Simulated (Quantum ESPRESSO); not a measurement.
# How CdCl2 (R-3m) screens a charge (Quantum ESPRESSO)

Aim: the relaxed cell of CdCl2 (R-3m) and its electronic and static dielectric tensors, which screen a charged defect from its periodic copies.

Program: Quantum ESPRESSO 7.5. Level of theory: Quantum ESPRESSO plane-wave DFT, PBEsol, GBRV 1.5 PBEsol potentials. Results are calculated unless marked as measured.

### 1. Starting point

Symmetry: R-3m, No. 166, trigonal system. Conventional cell: a = 3.857 Å, b = 3.857 Å, c = 18.317 Å, α = 90.00°, β = 90.00°, γ = 120.00°. Nearest to Cd lie 6 Cl at 2.65 Å. Nearest to Cl lie 3 Cd at 2.65 Å. Farther neighbours and most contacts between anions are not listed.

### 2. Relaxing cell and atoms

Linear response needs a structure at rest, so cell and atoms are relaxed first, and a last SCF run takes the basis of the final cell.

pw.in reads:

```
&CONTROL
  calculation = 'vc-relax'
  prefix = 'pwscf'
  outdir = './tmp'
  pseudo_dir = './pseudo'
  tprnfor = .true.
  tstress = .true.
  disk_io = 'low'
  nstep = 70
  forc_conv_thr = 0.00019
  etot_conv_thr = 0.0001
/
&SYSTEM
  ibrav = 0
  nat = 3
  ntyp = 2
  ecutwfc = 40
  ecutrho = 324
  nbnd = 17
  occupations = 'fixed'
/
&ELECTRONS
  conv_thr = 3d-09
  electron_maxstep = 100
  mixing_beta = 0.5
/
&IONS
  ion_dynamics = 'bfgs'
/
&CELL
  press_conv_thr = 0.3
/
ATOMIC_SPECIES
Cd   112.4140 cd_pbesol_v1.uspp.F.UPF
Cl    35.4500 cl_pbesol_v1.4.uspp.F.UPF
CELL_PARAMETERS angstrom
   1.9286041000    1.1134801000    6.1057454000
  -1.9286041000    1.1134801000    6.1057454000
   0.0000000000   -2.2269601000    6.1057454000
ATOMIC_POSITIONS crystal
Cd     1.0000000000    0.0000000000    0.0000000000
Cl     0.7453734300    0.7453734300    0.7453734300
Cl     0.2546265700    0.2546265700    0.2546265700
K_POINTS automatic
8 8 8 0 0 0
```

The run is started by

```bash
> OMP_NUM_THREADS=1 mpirun -n 4 pw.x -nk 4 -in pw.in > pw.out
```

Log:

```text
[shortened: banners, details of potentials and solvers, and blank lines are left out]
     Message from routine setup:
     using ibrav=0 with symmetry is DISCOURAGED, use correct ibrav instead
     K-points division:     npool     =       4
     G-vector sticks info
     bravais-lattice index     =            0
     lattice parameter (alat)  =      12.2817  a.u.
     unit-cell volume          =     530.8992 (a.u.)^3
     number of atoms/cell      =            3
     number of atomic types    =            2
     number of electrons       =        26.00
     number of Kohn-Sham states=           17
     kinetic-energy cutoff     =      40.0000  Ry
     charge density cutoff     =     324.0000  Ry
     scf convergence threshold =      3.0E-09
     mixing beta               =       0.5000
     number of iterations used =            8  plain     mixing
     energy convergence thresh.=      1.0E-04
     force convergence thresh. =      1.9E-04
     press convergence thresh. =      3.0E-01
     Exchange-correlation= SLA  PW   PSX  PSC
                           (   1   4  10   8   0   0   0)
     nstep                     =           70
     crystal axes: (cart. coord. in units of alat)
               a(1) = (   0.296745   0.171326   0.939462 )
               a(2) = (  -0.296745   0.171326   0.939462 )
               a(3) = (   0.000000  -0.342652   0.939462 )
     PseudoPot. # 1 for Cd read from file:
     cd_pbesol_v1.uspp.F.UPF
     Pseudo is Ultrasoft + core correction, Zval = 12.0
[...]
PseudoPot. # 2 for Cl read from file:
     cl_pbesol_v1.4.uspp.F.UPF
     Pseudo is Ultrasoft + core correction, Zval =  7.0
[...]
atomic species   valence    mass     pseudopotential
     Cd               12.00   112.41400     Cd( 1.00)
     Cl                7.00    35.45000     Cl( 1.00)
     12 Sym. Ops., with inversion, found
     site n.     atom                  positions (alat units)
         1        Cd     tau(   1) = (   0.2967453   0.1713260   0.9394624  )
         2        Cl     tau(   2) = (   0.0000000   0.0000000   2.1007510  )
[...]
number of k points=    65
                       cart. coord. in units 2pi/alat
        k(    1) = (   0.0000000   0.0000000   0.0000000), wk =   0.0039062
        k(    2) = (  -0.0000000  -0.2432011   0.0443516), wk =   0.0234375
[...]
Dense  grid:    52195 G-vectors     FFT dimensions: (  72,  72,  72)
     Smooth grid:    18233 G-vectors     FFT dimensions: (  50,  50,  50)
     Check: negative core charge=   -0.000001
     starting charge      25.4999, renormalised to      26.0000
     Self-consistent Calculation
     iteration #  1     ecut=    40.00 Ry     beta= 0.50
     total energy              =    -181.12034197 Ry
     estimated scf accuracy    <       0.03919921 Ry
     iteration #  2     ecut=    40.00 Ry     beta= 0.50
[...]
total energy              =    -181.12927646 Ry
     estimated scf accuracy    <          5.8E-09 Ry
     iteration #  8     ecut=    40.00 Ry     beta= 0.50
[...]
k = 0.0000 0.0000 0.0000 (  2303 PWs)   bands (ev):
   -11.2597 -10.6028  -4.0639  -4.0639  -3.8943  -3.6414  -3.6414  -0.5419
     1.7614   1.7614   2.0922   2.2671   2.2671   5.7880   8.4383  11.3591
[...]
k =-0.0000-0.2432 0.0444 (  2278 PWs)   bands (ev):
   -11.1926 -10.6041  -4.0339  -4.0167  -3.8516  -3.6566  -3.6434  -0.5342
     1.3379   1.6483   1.8751   2.1506   2.2387   6.2928   8.9496  10.6243
[...]
[... the bands of further k-points are left out ...]
     highest occupied, lowest unoccupied level (ev):     2.3628    5.7880
!    total energy              =    -181.12927647 Ry
     estimated scf accuracy    <          3.3E-10 Ry
[...]
convergence has been achieved in   8 iterations
     Forces acting on atoms (cartesian axes, Ry/au):
     atom    1 type  1   force =     0.00000000    0.00000000   -0.00000000
     atom    2 type  2   force =    -0.00000000    0.00000000   -0.00683235
[...]
Total force =     0.009662     Total SCF correction =     0.000043
          total   stress  (Ry/bohr**3)                   (kbar)     P=      -11.97
  -0.00008663   0.00000000  -0.00000000          -12.74        0.00       -0.00
  -0.00000000  -0.00008663   0.00000000           -0.00      -12.74        0.00
[...]
number of scf cycles    =   1
     number of bfgs steps    =   0
     enthalpy           new  =    -181.1292764707 Ry
     new trust radius        =       0.0099805696 bohr
[...]
new unit-cell volume =    527.66710 a.u.^3 (    78.19220 Ang^3 )
[...]
CELL_PARAMETERS (angstrom)
   1.924427120   1.111068520   6.094946052
  -1.924427120   1.111068520   6.094946052
[...]
ATOMIC_POSITIONS (crystal)
Cd               1.0000000000       -0.0000000000        0.0000000000
Cl               0.7451760464        0.7451760464        0.7451760464
[...]
Self-consistent Calculation
     iteration #  1     ecut=    40.00 Ry     beta= 0.50
     total energy              =    -181.12957644 Ry
     estimated scf accuracy    <       0.00000506 Ry
     iteration #  2     ecut=    40.00 Ry     beta= 0.50
[...]
[... 43 further cycles ...]
[...]
total energy              =    -181.12974779 Ry
     estimated scf accuracy    <          4.8E-11 Ry
     iteration # 11     ecut=    40.00 Ry     beta= 0.50
     End of self-consistent calculation
          k = 0.0000 0.0000 0.0000 (  2231 PWs)   bands (ev):
   -11.1577 -10.4591  -3.8971  -3.8971  -3.7168  -3.4374  -3.4374  -0.3884
     1.9362   1.9362   2.2689   2.4916   2.4916   6.1009   8.6507  11.6045
    11.6045
          k =-0.0000-0.2451 0.0445 (  2239 PWs)   bands (ev):
   -11.0864 -10.4607  -3.8651  -3.8471  -3.6702  -3.4544  -3.4400  -0.3852
     1.5024   1.8203   2.0743   2.3387   2.4600   6.6215   9.1774  10.8655
    11.8557
     [... the bands of further k-points are left out ...]
     highest occupied, lowest unoccupied level (ev):     2.5731    6.1009
!    total energy              =    -181.12974779 Ry
     estimated scf accuracy    <          1.2E-12 Ry
     The total energy is the sum of the following terms:
     one-electron contribution =     -69.21858995 Ry
     hartree contribution      =      50.75302337 Ry
     xc contribution           =     -57.78752083 Ry
     ewald contribution        =    -104.87666038 Ry
     convergence has been achieved in  11 iterations
     Forces acting on atoms (cartesian axes, Ry/au):
     atom    1 type  1   force =    -0.00000000    0.00000000   -0.00000000
     atom    2 type  2   force =    -0.00000000    0.00000000   -0.00003929
[...]
Total force =     0.000056     Total SCF correction =     0.000003
          total   stress  (Ry/bohr**3)                   (kbar)     P=       -0.27
  -0.00000266  -0.00000000  -0.00000000           -0.39       -0.00       -0.00
  -0.00000000  -0.00000266   0.00000000           -0.00       -0.39        0.00
[...]
JOB DONE.
```

Run time: 3.6 min. Hardware: 4 MPI ranks of Intel Xeon 6975P-C (Granite Rapids), shared host; peak memory 0.6 GiB.

The volume goes from 78.67 to 77.17 Å³, a change of -1.9 %.

### 3. Response to a field and to displacements

After an SCF run on the relaxed cell, ph.x solves the response to a uniform field (electronic tensor, Born charges) and to each displacement at the zone centre; dynmat.x imposes the sum rule and adds the polar modes' share, which gives the static tensor.

pw.in reads:

```
&CONTROL
  calculation = 'scf'
  prefix = 'pwscf'
  outdir = './tmp'
  pseudo_dir = './pseudo'
  tprnfor = .true.
  disk_io = 'low'
/
&SYSTEM
  ibrav = 0
  nat = 3
  ntyp = 2
  ecutwfc = 40
  ecutrho = 324
  nbnd = 17
  occupations = 'fixed'
/
&ELECTRONS
  conv_thr = 3d-09
  electron_maxstep = 100
  mixing_beta = 0.5
/
ATOMIC_SPECIES
Cd   112.4140 cd_pbesol_v1.uspp.F.UPF
Cl    35.4500 cl_pbesol_v1.4.uspp.F.UPF
CELL_PARAMETERS angstrom
   1.9135139799    1.1047678149    6.0844482384
  -1.9135139799    1.1047678149    6.0844482384
   0.0000000000   -2.2095355297    6.0844482383
ATOMIC_POSITIONS crystal
Cd     1.0000000000    0.0000000000    0.0000000000
Cl     0.7448813143    0.7448813143    0.7448813143
Cl     0.2551186857    0.2551186857    0.2551186857
K_POINTS automatic
8 8 8 0 0 0
```

ph.in reads:

```
dielectric tensors
&INPUTPH
  prefix = 'pwscf'
  outdir = './tmp'
  tr2_ph = 1d-15
  epsil = .true.
  trans = .true.
  fildyn = 'dyn'
  alpha_mix(1) = 0.5
/
0.0 0.0 0.0
```

dynmat.in reads:

```
&INPUT
  fildyn = 'dyn'
  asr = 'crystal'
  lperm = .true.
/
```

The run is started by

```bash
> OMP_NUM_THREADS=1 mpirun -n 4 pw.x -nk 4 -in pw.in > pw.out
> OMP_NUM_THREADS=1 mpirun -n 4 ph.x -nk 4 -in ph.in > ph.out
> OMP_NUM_THREADS=1 dynmat.x -in dynmat.in > dynmat.out
```

Log:

```text
[shortened: banners, details of potentials and solvers, and blank lines are left out]
[banner, memory and clock lines left out]
     ./tmp/pwscf.save/
     IMPORTANT: XC functional enforced from input :
     Exchange-correlation= PBESOL
                           (   1   4  10   8   0   0   0)
     Any further DFT definition will be discarded
     Please, verify this is what you really want
     G-vector sticks info
     Check: negative core charge=   -0.000001
     Number and degeneracy of irreps per q-point
       N         xq(1)         xq(2)         xq(3)   N irreps
       1   0.000000000   0.000000000   0.000000000       6
        1   2   1   1   2   2
     Calculation of q =    0.0000000   0.0000000   0.0000000
     dielectric tensors
     bravais-lattice index     =            0
     lattice parameter (alat)  =      12.2326  a.u.
     unit-cell volume          =     520.8009 (a.u.)^3
     number of atoms/cell      =            3
     number of atomic types    =            2
     kinetic-energy cut-off    =      40.0000  Ry
     charge density cut-off    =     324.0000  Ry
     convergence threshold     =      1.0E-15
     beta                      =       0.5000
     number of iterations used =            4
     Exchange-correlation= PBESOL
                           (   1   4  10   8   0   0   0)
     crystal axes: (cart. coord. in units of alat)
               a(1) = (  0.2956  0.1707  0.9399 )
               a(2) = ( -0.2956  0.1707  0.9399 )
               a(3) = (  0.0000 -0.3413  0.9399 )
     Atoms inside the unit cell:
     site n.  atom      mass           positions (alat units)
        1  Cd    112.4140   tau(    1) = (    0.29560    0.17067    0.93994  )
        2  Cl     35.4500   tau(    2) = (    0.00000    0.00000    2.10044  )
        3  Cl     35.4500   tau(    3) = (    0.00000    0.00000    0.71939  )
     Computing dynamical matrix for
                    q = (   0.0000000   0.0000000   0.0000000 )
     13 Sym.Ops. (with q -> -q+G )
     G cutoff = 1228.0712  (  51233 G-vectors)     FFT grid: ( 72, 72, 72)
     G cutoff =  606.4549  (  17837 G-vectors)  smooth grid: ( 50, 50, 50)
     number of k points=    65
                       cart. coord. in units 2pi/alat
        k(    1) = (   0.0000000   0.0000000   0.0000000), wk =   0.0039062
[... left out ...]
     PseudoPot. # 1 for Cd read from file:
     cd_pbesol_v1.uspp.F.UPF
     Pseudo is Ultrasoft + core correction, Zval = 12.0
[...]
PseudoPot. # 2 for Cl read from file:
     cl_pbesol_v1.4.uspp.F.UPF
     Pseudo is Ultrasoft + core correction, Zval =  7.0
[...]
Mode symmetry, D_3d (-3m)  point group:
     Electric field:
     Dielectric constant
     Born effective charges as d Force / d E
     Atomic displacements:
     There are    6 irreducible representations
     Representation     1      1 modes -  To be done
     Representation     2      2 modes -  To be done
     Representation     3      1 modes -  To be done
     Representation     4      1 modes -  To be done
     Representation     5      2 modes -  To be done
     Representation     6      2 modes -  To be done
     Alpha used in Ewald sum =   2.8000
[... left out ...]
      thresh= 4.079E-06 alpha_mix =  0.500 |ddv_scf|^2 =  1.585E-10
      thresh= 1.259E-06 alpha_mix =  0.500 |ddv_scf|^2 =  2.777E-12
      thresh= 1.666E-07 alpha_mix =  0.500 |ddv_scf|^2 =  5.678E-14
      thresh= 2.383E-08 alpha_mix =  0.500 |ddv_scf|^2 =  2.947E-15
      thresh= 5.429E-09 alpha_mix =  0.500 |ddv_scf|^2 =  5.836E-17
     End of electric fields calculation
          Dielectric constant in cartesian axis
          (       3.649285972       0.000000000       0.000000000 )
          (       0.000000000       3.649286116      -0.000000015 )
          (       0.000000000      -0.000000015       2.876793248 )
          Effective charges (d Force / dE) in cartesian axis without acoustic sum rule applied (asr)
           atom    1  Cd    Mean Z*:        2.24603
      Ex  (        2.65108       -0.00000        0.00000 )
      Ey  (       -0.00000        2.65108        0.00000 )
      Ez  (       -0.00000        0.00000        1.43592 )
           atom    2  Cl    Mean Z*:       -1.11886
      Ex  (       -1.32135       -0.00000        0.00000 )
      Ey  (        0.00000       -1.32135        0.00000 )
      Ez  (        0.00000        0.00000       -0.71389 )
           atom    3  Cl    Mean Z*:       -1.11886
      Ex  (       -1.32135       -0.00000        0.00000 )
      Ey  (       -0.00000       -1.32135        0.00000 )
      Ez  (       -0.00000        0.00000       -0.71389 )
          Effective charges Sum: Mean:        0.00831
              0.00839       -0.00000       -0.00000
[... left out ...]
          Effective charges (d Force / dE) in cartesian axis with asr applied:
           atom    1  Cd    Mean Z*:        2.24326
      E*x (        2.64829       -0.00000        0.00000 )
      E*y (       -0.00000        2.64829        0.00000 )
      E*z (       -0.00000        0.00000        1.43320 )
           atom    2  Cl    Mean Z*:       -1.12163
      E*x (       -1.32414        0.00000        0.00000 )
      E*y (        0.00000       -1.32414       -0.00000 )
      E*z (        0.00000       -0.00000       -0.71660 )
           atom    3  Cl    Mean Z*:       -1.12163
      E*x (       -1.32414        0.00000       -0.00000 )
      E*y (       -0.00000       -1.32414       -0.00000 )
      E*z (       -0.00000       -0.00000       -0.71660 )
     Representation #   1 mode #   1
     Self-consistent Calculation
[... left out ...]
     Self-consistent Calculation
[... left out ...]
          Dielectric constant in cartesian axis
          (       3.649285972       0.000000000       0.000000000 )
          (       0.000000000       3.649286116      -0.000000015 )
          (       0.000000000      -0.000000015       2.876793248 )
[... left out ...]
     freq (    1) =      -0.120397 [THz] =      -4.016006 [cm-1]
     freq (    2) =      -0.052262 [THz] =      -1.743262 [cm-1]
     freq (    3) =      -0.052262 [THz] =      -1.743262 [cm-1]
     freq (    4) =       3.784396 [THz] =     126.233854 [cm-1]
     freq (    5) =       3.784396 [THz] =     126.233858 [cm-1]
     freq (    6) =       4.584744 [THz] =     152.930594 [cm-1]
     freq (    7) =       4.584744 [THz] =     152.930598 [cm-1]
     freq (    8) =       6.217554 [THz] =     207.395282 [cm-1]
     freq (    9) =       6.539379 [THz] =     218.130213 [cm-1]
[... left out ...]
     freq (   1-   1) =         -4.0  [cm-1]   --> A_2u L_2'       I
     freq (   2-   3) =         -1.7  [cm-1]   --> E_u  L_3'       I
     freq (   4-   5) =        126.2  [cm-1]   --> E_g  L_3        R
     freq (   6-   7) =        152.9  [cm-1]   --> E_u  L_3'       I
     freq (   8-   8) =        207.4  [cm-1]   --> A_2u L_2'       I
     freq (   9-   9) =        218.1  [cm-1]   --> A_1g L_1        R
```

Run time: 12 min. Hardware: 4 MPI ranks; peak memory 0.94 GiB; 47 min of CPU time.

dynmat.x ends with

```
# mode   [cm-1]    [THz]      IR
    1     -0.00   -0.0000    0.0000
    2     -0.00   -0.0000    0.0000
    3      0.00    0.0000    0.0000
    4    126.23    3.7844    0.0000
    5    126.23    3.7844    0.0000
    6    152.89    4.5835    3.7216
    7    152.89    4.5835    3.7216
    8    207.31    6.2150    1.0900
    9    218.13    6.5394    0.0000

Electronic dielectric permittivity tensor (relative, adimensional)
         3.649286    0.000000    0.000000
         0.000000    3.649286   -0.000000
         0.000000   -0.000000    2.876793

 ... with zone-center polar mode contributions
         8.049195    0.000000   -0.000000
         0.000000    8.049194   -0.000000
        -0.000000   -0.000000    3.577692
```

Electronic dielectric tensor:

```
3.65 0.00 0.00
0.00 3.65 0.00
0.00 0.00 2.88
```

Static dielectric tensor:

```
8.05 0.00 0.00
0.00 8.05 0.00
0.00 0.00 3.58
```

Optical modes at the zone centre without the long-range field (cm⁻¹): 126, 126, 153, 153, 207, 218.

### 4. What came out

```
electronic dielectric constant, mean              : 3.39
static dielectric constant, mean                  : 6.56
lowest optical mode                               : 126 cm⁻¹
highest optical mode without the long-range field : 218 cm⁻¹
```

**Reading.** The electrons alone screen by 3.39 on average and the ions raise this to 6.56, so the ions give 48 % of the static constant. The static tensor is anisotropic, from 3.58 to 8.05. All optical modes are real, so the cell is stable against zone-centre distortions; other wavevectors weren't tested. A semilocal functional tends to give too large an electronic constant, the mesh wasn't converged for it, and all is harmonic and at 0 K.

[Logs are printed without paths, hosts, clocks, repeated set-up lines and the standing remarks that a program may print on its own settings, such as how far it seeks lower states.]

[Hosts, paths, dates, database ids (printed as entryN), source tags and the programs' standing remarks are cut or masked in the printed files.]
